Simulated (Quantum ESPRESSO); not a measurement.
# PbS (Galena): functionals and potentials for phonons, part 4 of 5

How much do the vibrations of PbS (Galena) move from one level of theory to another?

Quantum ESPRESSO 7.5; DFT LDA, scalar-relativistic, plane waves, PseudoDojo norm-conserving pseudopotentials.

So far. Step 10 (Zone-centre response, PBE, PseudoDojo NC): The acoustic modes at Γ come out as far as 1.1 cm⁻¹ from zero, where they should vanish, a small numerical error; the Born charges miss their sum rule by 0.0012 e, which is good. Step 11 (Modes with the sum rule, PBE, PseudoDojo NC): With PBE and PseudoDojo NC the highest optical mode lies at 49 cm⁻¹, -29.6 % from the first level, in a cell 8.6 % larger.

The database entry behind the starting cell differs from later determinations by our own check (about 0.1 % short), so it need not match the best structure at ambient conditions.

## Step 16: Zone-centre response, optB88-vdW, GBRV ultrasoft

Level of this step: DFT optB88-vdW, scalar-relativistic, plane waves, GBRV ultrasoft pseudopotentials (Quantum ESPRESSO).

It starts from a fresh copy of the ground state of step 15.

ph.in

```
phonons
&INPUTPH
  prefix = 'x'
  outdir = './tmp'
  fildyn = 'g.dyn'
  tr2_ph = 1.0d-18
  epsil  = .true.
/
0.000000000000 0.000000000000 0.000000000000
```

Launch:

```sh
$ OMP_NUM_THREADS=1 mpirun -n 4 ph.x -nk 4 -in ph.in > ph.out
```

The program printed:

```text
[banners, grids, parts of the stress and lines that vanish by symmetry left out]
[banner, memory and clock lines left out]
Program PHONON v.7.5

[...]
Exchange-correlation= VDW-DF-OBK8
                           (   1   4  23   0   1   0   0)
[...]
kinetic-energy cut-off    =      40.0000  Ry
     charge density cut-off    =     240.0000  Ry
     convergence threshold     =      1.0E-18
[...]
Exchange-correlation= VDW-DF-OBK8
                           (   1   4  23   0   1   0   0)
[...]
q = (   0.0000000   0.0000000   0.0000000 )
     49 Sym.Ops. (with q -> -q+G )
     G cutoff =  389.1700  (  22659 G-vectors)     FFT grid: ( 40, 40, 40)
     G cutoff =  259.4467  (  12339 G-vectors)  smooth grid: ( 36, 36, 36)
     number of k points=    72
[...]
Mode symmetry, O_h (m-3m)  point group:
[...]
Dielectric constant
[...]
End of electric fields calculation
          Dielectric constant in cartesian axis
[...]
Ey  (        0.00000        4.41779       -0.00000 )
      Ez  (        0.00000       -0.00000        4.41779 )
           atom    2  S     Mean Z*:       -4.41859
      Ex  (       -4.41859        0.00000        0.00000 )
      Ey  (        0.00000       -4.41859       -0.00000 )
      Ez  (        0.00000       -0.00000       -4.41859 )
          Effective charges Sum: Mean:       -0.00079
[...]
Effective charges (d Force / dE) in cartesian axis with asr applied:
           atom    1  Pb    Mean Z*:        4.41819
[...]
atom    2  S     Mean Z*:       -4.41819
[...]
q = (    0.000000000   0.000000000   0.000000000 )
[...]
freq (    1) =       0.925934 [THz] =      30.885818 [cm-1]
     freq (    2) =       0.925934 [THz] =      30.885818 [cm-1]
     freq (    3) =       0.925934 [THz] =      30.885818 [cm-1]
     freq (    4) =       2.442696 [THz] =      81.479570 [cm-1]
     freq (    5) =       2.442696 [THz] =      81.479570 [cm-1]
     freq (    6) =       2.442696 [THz] =      81.479570 [cm-1]
[...]
Mode symmetry, O_h (m-3m)  point group:
     freq (   1-   3) =         30.9  [cm-1]   --> T_1u G_15  G_4- I
     freq (   4-   6) =         81.5  [cm-1]   --> T_1u G_15  G_4- I
```

Wall time 3.5 min (4 MPI ranks of AMD EPYC 7B13 (Zen 3), shared host); 14 min of CPU time.

Read from the output:

* miss of the charge sum rule: 8.00e-4 e
* largest acoustic frequency at the zone centre before the sum rule: 30.89 cm⁻¹
* highest optical zone-centre mode (no LO-TO term): 81.48 cm⁻¹
* lowest optical zone-centre mode: 81.48 cm⁻¹
* mean high-frequency dielectric constant: 16.36
* largest Born charge in size (third of the trace): 4.419 e

Born charge (rows field, columns displacement), before the sum rule (e), principal values of the symmetric part by kind of site:

| atom | atoms with these values | low | middle | high | mean |
| --- | --- | --- | --- | --- | --- |
| Pb1 | 1 | 4.42 | 4.42 | 4.42 | 4.42 |
| S2 | 1 | -4.42 | -4.42 | -4.42 | -4.42 |

In full for S2:

```
-4.42  0.00  0.00
 0.00 -4.42  0.00
 0.00  0.00 -4.42
```

The acoustic modes at Γ come out as far as 30.9 cm⁻¹ from zero, where they should vanish, a sizeable error of basis and grid or of the response kernel of this functional; the Born charges miss their sum rule by 8.0e-4 e, which is good.

## Step 17: Modes with the sum rule, optB88-vdW, GBRV ultrasoft

dynmat.in

```
&INPUT
  fildyn = 'g.dyn'
  asr    = 'simple'
  fileig = 'dynmat.eig'
  lperm  = .true.
/
```

Launch:

```sh
$ dynmat.x -in dynmat.in > dynmat.out
```

The program printed:

```text
[banners, grids, parts of the stress and lines that vanish by symmetry left out]
[banner, memory and clock lines left out]
Program DYNMAT v.7.5

     Reading Dynamical Matrix from file g.dyn
     ...Force constants read
     ...epsilon and Z* read
     A direction for q was not specified:TO-LO splitting will be absent

     Polarizability (A^3 units)
     multiply by 0.163371 for Clausius-Mossotti correction
        65.613186    0.000000   -0.000000
         0.000000   65.613186   -0.000000
[...]
IR activities are in (D/A)^2/amu units

# mode   [cm-1]    [THz]      IR
    1     -0.00   -0.0000    0.0000
    2      0.00    0.0000    0.0000
    3      0.00    0.0000    0.0000
    4     60.59    1.8165   16.2209
    5     60.59    1.8165   16.2209
    6     60.59    1.8165   16.2209

Electronic dielectric permittivity tensor (relative, adimensional)
[...]
... with zone-center polar mode contributions
[...]
0.000000  191.943947   -0.000000
        -0.000000   -0.000000  191.943947
```

Wall time 0.65 s (1 thread).

Read from the output:

```yaml
highest_optical_zone_centre_mode_no_lo_to_term: 60.59 cm⁻¹
lowest_optical_zone_centre_mode: 60.59 cm⁻¹
mean_static_dielectric_constant: 191.9
```

Unit eigenvectors of the mass-weighted matrix after the sum rule; no LO-TO term. Modes at Γ, with each element's share of the kinetic energy:

| mode | frequency (cm⁻¹) | symmetry | Pb % | S % |
| --- | --- | --- | --- | --- |
| 1 | 0.0 | acoustic | 87 | 13 |
| 2 | 0.0 | acoustic | 87 | 13 |
| 3 | 0.0 | acoustic | 87 | 13 |
| 4 | 60.6 | T1u | 13 | 87 |
| 5 | 60.6 | T1u | 13 | 87 |
| 6 | 60.6 | T1u | 13 | 87 |

With optB88-vdW and GBRV ultrasoft the highest optical mode lies at 61 cm⁻¹, -12.7 % from the first level, in a cell 7.4 % larger.

## Step 18: Check by a frozen phonon, optB88-vdW, GBRV ultrasoft

The atoms are moved along one mode, by 0.015 Å at most in any Cartesian component, and the restoring forces give its frequency without the response code: a check of the response kernel of this functional.

frozen.in

```
&CONTROL
  calculation = 'scf'
  prefix      = 'x'
  outdir      = './tmp'
  pseudo_dir  = './pseudo'
  tprnfor     = .true.
/
&SYSTEM
  ibrav       = 0
  nat         = 2
  ntyp        = 2
  ecutwfc     = 40.0
  ecutrho     = 240.0
  input_dft   = 'vdw-df-obk8'
  occupations = 'fixed'
  nbnd        = 12
/
&ELECTRONS
  conv_thr         = 1.0d-11
  mixing_beta      = 0.7
  electron_maxstep = 100
/
ATOMIC_SPECIES
 Pb    207.2000  Pb.upf
 S      32.0600  S.upf
CELL_PARAMETERS angstrom
    -2.993850338    0.000000000    2.993850338
     0.000000000    2.993850338    2.993850338
    -2.993850338    2.993850338    0.000000000
ATOMIC_POSITIONS crystal
 Pb    -0.000387663  -0.000387663   0.000387663
 S      0.502505135   0.502505135   0.497494865
K_POINTS automatic
 12 12 12 0 0 0
```

Launch:

```sh
$ OMP_NUM_THREADS=1 mpirun -n 4 pw.x -nk 4 -in frozen.in > frozen.out
```

The program printed:

```text
[banners, grids, parts of the stress and lines that vanish by symmetry left out]
[banner, memory and clock lines left out]
Program PWSCF v.7.5

[...]
Exchange-correlation= VDW-DF-OBK8
                           (   1   4  23   0   1   0   0)
[...]
kinetic-energy cutoff     =      40.0000  Ry
     charge density cutoff     =     240.0000  Ry
     scf convergence threshold =      1.0E-11
[...]
Exchange-correlation= VDW-DF-OBK8
                           (   1   4  23   0   1   0   0)
[...]
8 Sym. Ops. (no inversion) found
[...]
number of k points=   163
[...]
End of self-consistent calculation
[...]
highest occupied, lowest unoccupied level (ev):     7.9765    8.4829
!    total energy              =    -188.84420498 Ry
[...]
convergence has been achieved in  13 iterations
[...]
atom    1 type  1   force =    -0.00000000   -0.00000000    0.00025015
     atom    2 type  2   force =     0.00000000    0.00000000   -0.00025015
     Total force =     0.000354     Total SCF correction =     0.000002

     XML data file, charge density, pseudopotentials, collected wavefunctions
```

The job ended after 40 s (4 MPI ranks; 2.6 min of CPU time).

This step gave:

```yaml
gap_on_the_k_mesh: 0.5064 eV
frequency_from_the_forces: 60.3 cm⁻¹
frequency_from_linear_response: 60.6 cm⁻¹
```

The forces give 60.3 cm⁻¹ against 60.6 cm⁻¹ from linear response after the sum rule and 81.5 cm⁻¹ before it.

## Step 19: Relaxing the cell and atoms, PBE+D3(BJ), GBRV ultrasoft

The potential files stay those of the level before.

This step: DFT PBE+D3(BJ), scalar-relativistic, plane waves, GBRV ultrasoft pseudopotentials (Quantum ESPRESSO 7.5).

relax.in

```
&CONTROL
  calculation   = 'vc-relax'
  prefix        = 'x'
  outdir        = './tmp'
  pseudo_dir    = './pseudo'
  tprnfor       = .true.
  tstress       = .true.
  forc_conv_thr = 2.0d-05
  etot_conv_thr = 1.0d-07
  nstep         = 40
/
&SYSTEM
  ibrav           = 0
  nat             = 2
  ntyp            = 2
  ecutwfc         = 48
  ecutrho         = 288.0
  occupations     = 'smearing'
  smearing        = 'gaussian'
  degauss         = 0.002
  vdw_corr        = 'grimme-d3'
  dftd3_version   = 4
  dftd3_threebody = .false.
/
&ELECTRONS
  conv_thr         = 1.0d-11
  mixing_beta      = 0.7
  electron_maxstep = 100
/
&IONS
/
&CELL
  press_conv_thr = 0.2
/
ATOMIC_SPECIES
 Pb    207.2000  Pb.upf
 S      32.0600  S.upf
CELL_PARAMETERS angstrom
    -2.923189136    0.000000000    2.923189136
     0.000000000    2.923189136    2.923189136
    -2.923189136    2.923189136    0.000000000
ATOMIC_POSITIONS crystal
 Pb     0.000000000   0.000000000   0.000000000
 S      0.500000000   0.500000000   0.500000000
K_POINTS automatic
 10 10 10 0 0 0
```

Launch:

```sh
$ OMP_NUM_THREADS=1 mpirun -n 4 pw.x -nk 4 -in relax.in > relax.out
```

The program printed:

```text
[banners, grids, parts of the stress and lines that vanish by symmetry left out]
[banner, memory and clock lines left out]
Program PWSCF v.7.5

[...]
kinetic-energy cutoff     =      48.0000  Ry
     charge density cutoff     =     288.0000  Ry
     scf convergence threshold =      1.0E-11
[...]
energy convergence thresh.=      1.0E-07
     force convergence thresh. =      2.0E-05
     press convergence thresh. =      2.0E-01
     Exchange-correlation=  SLA  PW   PBX  PBC
                           (   1   4   3   4   0   0   0)
[...]
48 Sym. Ops., with inversion, found
[...]
number of k points=    47  Gaussian smearing, width (Ry)=  0.0020
[...]
c_bands:  1 eigenvalues not converged
[...]
c_bands:  1 eigenvalues not converged
[...]
End of self-consistent calculation
[...]
Exchange-correlation=  SLA  PW   PBX  PBC
                           (   1   4   3   4   0   0   0)
[...]
48 Sym. Ops., with inversion, found
[...]
number of k points=    47  Gaussian smearing, width (Ry)=  0.0020
[...]
c_bands:  1 eigenvalues not converged
[...]
c_bands:  1 eigenvalues not converged
[...]
c_bands:  1 eigenvalues not converged
[...]
End of self-consistent calculation
[...]
the Fermi energy is     8.7996 ev
!    total energy              =    -188.38618598 Ry
[...]
convergence has been achieved in  16 iterations
[...]
atom    1 type  1   force =     0.00000000    0.00000000    0.00000000
     atom    2 type  2   force =     0.00000000    0.00000000    0.00000000
     Total force =     0.000000     Total SCF correction =     0.000000
[...]
total   stress  (Ry/bohr**3)                   (kbar)     P=        0.06
[...]
XML data file, charge density, pseudopotentials, collected wavefunctions
```

It took 40 s on 4 MPI ranks; 2.6 min of CPU time.

Relaxation path:

| step | energy less that of the first step (eV) | largest force (eV/Å) | pressure (GPa) | volume (Å³) |
| --- | --- | --- | --- | --- |
| 1 | 0.0000 | 0.0000 | 2.63 | 49.96 |
| 2 | -0.0092 | 0.0000 | 1.73 | 50.63 |
| 3 | -0.0151 | 0.0000 | 0.81 | 51.38 |
| 4 | -0.0168 | 0.0000 | 0.04 | 52.05 |
| 5 | -0.0168 | 0.0000 | 0.00 | 52.08 |
| 6 | -0.0168 | 0.0000 | 0.00 | 52.08 |
| 7 | -0.0175 | 0.0000 | 0.01 | 52.08 |

| conventional cell, symmetrised | before | after | change |
| --- | --- | --- | --- |
| a (Å) | 5.846 | 5.928 | +1.4 % |
| b (Å) | 5.846 | 5.928 | +1.4 % |
| c (Å) | 5.846 | 5.928 | +1.4 % |
| volume (Å³/atom) | 24.98 | 26.04 | +4.2 % |

The relaxed structure:

```xyz
2
Lattice="-2.9640 0.0000 2.9640 0.0000 2.9640 2.9640 -2.9640 2.9640 0.0000" Properties=species:S:1:pos:R:3 pbc="T T T"
Pb    0.0000    0.0000    0.0000
S    -2.9640    2.9640    2.9640
```

Numbers from this step:

| Item | Value |
| --- | --- |
| volume per atom | 26.04 Å³ |
| pressure | 0.006000 GPa |
| gap on the k-mesh | 0.3611 eV |

The volume changes by +4.2 % from the cell with which this run began.

## Step 20: Self-consistent run for the response, PBE+D3(BJ), GBRV ultrasoft

scf.in

```
&CONTROL
  calculation = 'scf'
  prefix      = 'x'
  outdir      = './tmp'
  pseudo_dir  = './pseudo'
  tprnfor     = .true.
  tstress     = .true.
/
&SYSTEM
  ibrav           = 0
  nat             = 2
  ntyp            = 2
  ecutwfc         = 40.0
  ecutrho         = 240.0
  occupations     = 'smearing'
  smearing        = 'gaussian'
  degauss         = 0.002
  vdw_corr        = 'grimme-d3'
  dftd3_version   = 4
  dftd3_threebody = .false.
/
&ELECTRONS
  conv_thr         = 1.0d-12
  mixing_beta      = 0.7
  electron_maxstep = 100
/
ATOMIC_SPECIES
 Pb    207.2000  Pb.upf
 S      32.0600  S.upf
CELL_PARAMETERS angstrom
    -2.963994078    0.000000000    2.963994078
     0.000000000    2.963994078    2.963994078
    -2.963994078    2.963994078    0.000000000
ATOMIC_POSITIONS crystal
 Pb     0.000000000   0.000000000   0.000000000
 S      0.500000000   0.500000000   0.500000000
K_POINTS automatic
 12 12 12 0 0 0
```

Launch:

```sh
$ OMP_NUM_THREADS=1 mpirun -n 4 pw.x -nk 4 -in scf.in > scf.out
```

The program printed:

```text
[banners, grids, parts of the stress and lines that vanish by symmetry left out]
[banner, memory and clock lines left out]
Program PWSCF v.7.5

[...]
kinetic-energy cutoff     =      40.0000  Ry
     charge density cutoff     =     240.0000  Ry
     scf convergence threshold =      1.0E-12
[...]
Exchange-correlation=  SLA  PW   PBX  PBC
                           (   1   4   3   4   0   0   0)
[...]
48 Sym. Ops., with inversion, found
[...]
number of k points=    72  Gaussian smearing, width (Ry)=  0.0020
[...]
c_bands:  1 eigenvalues not converged
[...]
End of self-consistent calculation
[...]
the Fermi energy is     8.7956 ev
!    total energy              =    -188.38589359 Ry
[...]
convergence has been achieved in  13 iterations
[...]
atom    1 type  1   force =     0.00000000   -0.00000000   -0.00000000
     atom    2 type  2   force =     0.00000000   -0.00000000    0.00000000
     Total force =     0.000000     Total SCF correction =     0.000000
[...]
total   stress  (Ry/bohr**3)                   (kbar)     P=        0.45
[...]
XML data file, charge density, pseudopotentials, collected wavefunctions
```

It took 9.4 s on 4 MPI ranks; 37 s of CPU time.

This step gave:

| Item | Value |
| --- | --- |
| pressure | 0.04500 GPa |
| gap on the k-mesh | 0.3612 eV |

## Step 21: Self-consistent run for the response, PBE+D3(BJ), GBRV ultrasoft

Edit scf.in of step 20 so:

```diff
@@ -14,5 +14,4 @@
   ecutrho         = 240.0
-  occupations     = 'smearing'
-  smearing        = 'gaussian'
-  degauss         = 0.002
+  occupations     = 'fixed'
+  nbnd            = 12
   vdw_corr        = 'grimme-d3'
```

The program printed:

```text
[banners, grids, parts of the stress and lines that vanish by symmetry left out]
[banner, memory and clock lines left out]
Program PWSCF v.7.5

[...]
kinetic-energy cutoff     =      40.0000  Ry
     charge density cutoff     =     240.0000  Ry
     scf convergence threshold =      1.0E-12
[...]
Exchange-correlation=  SLA  PW   PBX  PBC
                           (   1   4   3   4   0   0   0)
[...]
48 Sym. Ops., with inversion, found
[...]
number of k points=    72
[...]
End of self-consistent calculation
[...]
highest occupied, lowest unoccupied level (ev):     8.6595    9.0207
!    total energy              =    -188.38589359 Ry
[...]
convergence has been achieved in  20 iterations
[...]
atom    1 type  1   force =    -0.00000000    0.00000000    0.00000000
     atom    2 type  2   force =     0.00000000   -0.00000000    0.00000000
     Total force =     0.000000     Total SCF correction =     0.000000
[...]
total   stress  (Ry/bohr**3)                   (kbar)     P=        0.45
[...]
XML data file, charge density, pseudopotentials, collected wavefunctions
```

Run time: 12 s. Hardware: 4 MPI ranks.

## Step 22: Hessian of the dispersion term, PBE+D3(BJ), GBRV ultrasoft

The dispersion term is no part of the electronic response, so its second derivatives are made apart and read by ph.x.

d3hess.in

```
&INPUT
  prefix = 'x'
  outdir = './tmp'
  step   = 0.001
/
```

Launch:

```sh
$ d3hess.x -in d3hess.in > d3hess.out
```

The program printed:

```text
[banner, memory and clock lines left out]
Program d3hess v.7.5

     ./tmp/x.save/

     IMPORTANT: XC functional enforced from input :
     Exchange-correlation= PBE
                           (   1   4   3   4   0   0   0)
     Any further DFT definition will be discarded
     Please, verify this is what you really want

     G-vector sticks info

     Check: negative core charge=   -0.000005

     negative rho (up, down):  1.602E-02 0.000E+00

     Differentiation step:           0.001000000000
     DFT-D3 version:    4
     DFT-D3 threebody: F
     Using a general (and memory consuming) algorithm for any q

 |G(force)| =   1.0578823959794462E-002  supercell gradient
 |G(force)| =   4.9256458736848196E-008  supercell gradient for atoms in the unit cell
 |G(force)| =   4.9256458736848196E-008  unit cell gradient

     Number of images for CN:    7   7   7

     Number of images for VdW:   15  15  15

     DFT-D3 dispersion forces in the unit cell:
     atom    1 type  1   force =     0.00000002   -0.00000002   -0.00000002
     atom    2 type  2   force =    -0.00000002    0.00000002    0.00000002

     Number of cells replicated along each semiaxis:   15  15  15

     Number of cells used for Hessian allocations:   15  15  15
     Number of cells in the supercell (Hessian):     29791
     Number of atoms in the supercell (Hessian):     59582
     Hessian allocation dimensions:   1072476

     Three body terms in DFT-D3 disabled for Hessian calculation
     Displacement step:    1   1  -1

 |G(force)| =   1.1949599732249766E-002  supercell gradient
 |G(force)| =   1.0114136787194293E-007  supercell gradient for atoms in the unit cell
 |G(force)| =   1.0114136787194293E-007  unit cell gradient
     Displacement step:    1   1   1

 |G(force)| =   1.1949609447219522E-002  supercell gradient
 |G(force)| =   1.3396974621724728E-007  supercell gradient for atoms in the unit cell
 |G(force)| =   1.3396974621724728E-007  unit cell gradient
 |H(unit cell)| =   2.0227394881295869E-007
     Displacement step:    1   2  -1

 |G(force)| =   1.1949609447219569E-002  supercell gradient
 |G(force)| =   1.3396974621741433E-007  supercell gradient for atoms in the unit cell
 |G(force)| =   1.3396974621741433E-007  unit cell gradient
     Displacement step:    1   2   1

 |G(force)| =   1.1949599732250659E-002  supercell gradient
 |G(force)| =   1.0114136787116055E-007  supercell gradient for atoms in the unit cell
 |G(force)| =   1.0114136787116055E-007  unit cell gradient
 |H(unit cell)| =   2.0227394881285879E-007
     Displacement step:    1   3  -1

 |G(force)| =   1.1949609447219097E-002  supercell gradient
 |G(force)| =   1.3396974621588131E-007  supercell gradient for atoms in the unit cell
 |G(force)| =   1.3396974621588131E-007  unit cell gradient
     Displacement step:    1   3   1

 |G(force)| =   1.1949599732249822E-002  supercell gradient
 |G(force)| =   1.0114136787200627E-007  supercell gradient for atoms in the unit cell
 |G(force)| =   1.0114136787200627E-007  unit cell gradient
 |H(unit cell)| =   2.0227394881300178E-007
     Displacement step:    2   1  -1

 |G(force)| =   1.0579178158371956E-002  supercell gradient
 |G(force)| =   2.6753283988811123E-007  supercell gradient for atoms in the unit cell
 |G(force)| =   2.6753283988811123E-007  unit cell gradient
     Displacement step:    2   1   1

 |G(force)| =   1.0579010642026914E-002  supercell gradient
 |G(force)| =   2.0186668422299189E-007  supercell gradient for atoms in the unit cell
 |G(force)| =   2.0186668422299189E-007  unit cell gradient
 |H(unit cell)| =   4.3656235882352600E-007
     Displacement step:    2   2  -1

 |G(force)| =   1.0579010642026394E-002  supercell gradient
 |G(force)| =   2.0186668422071239E-007  supercell gradient for atoms in the unit cell
 |G(force)| =   2.0186668422071239E-007  unit cell gradient
     Displacement step:    2   2   1

 |G(force)| =   1.0579178158372135E-002  supercell gradient
 |G(force)| =   2.6753283988560025E-007  supercell gradient for atoms in the unit cell
 |G(force)| =   2.6753283988560025E-007  unit cell gradient
 |H(unit cell)| =   4.3656235881959058E-007
     Displacement step:    2   3  -1

 |G(force)| =   1.0579010642026978E-002  supercell gradient
 |G(force)| =   2.0186668422233152E-007  supercell gradient for atoms in the unit cell
 |G(force)| =   2.0186668422233152E-007  unit cell gradient
     Displacement step:    2   3   1

 |G(force)| =   1.0579178158372095E-002  supercell gradient
 |G(force)| =   2.6753283988598766E-007  supercell gradient for atoms in the unit cell
 |G(force)| =   2.6753283988598766E-007  unit cell gradient
 |H(unit cell)| =   4.3656235882205206E-007

     Writing Hessian on file: ./tmp/x.hess
```

Wall time 2.4 s (1 thread).

(Part 4 of 5 ends here.)

[Host names and launcher messages were left out of these logs when they were recorded.]

[Logs are printed without paths, hosts, clocks, repeated set-up lines and the standing remarks that a program may print on its own settings, such as how far it seeks lower states.]

[Hosts, paths, dates, database ids (printed as entryN), source tags and the programs' standing remarks are cut or masked in the printed files.]
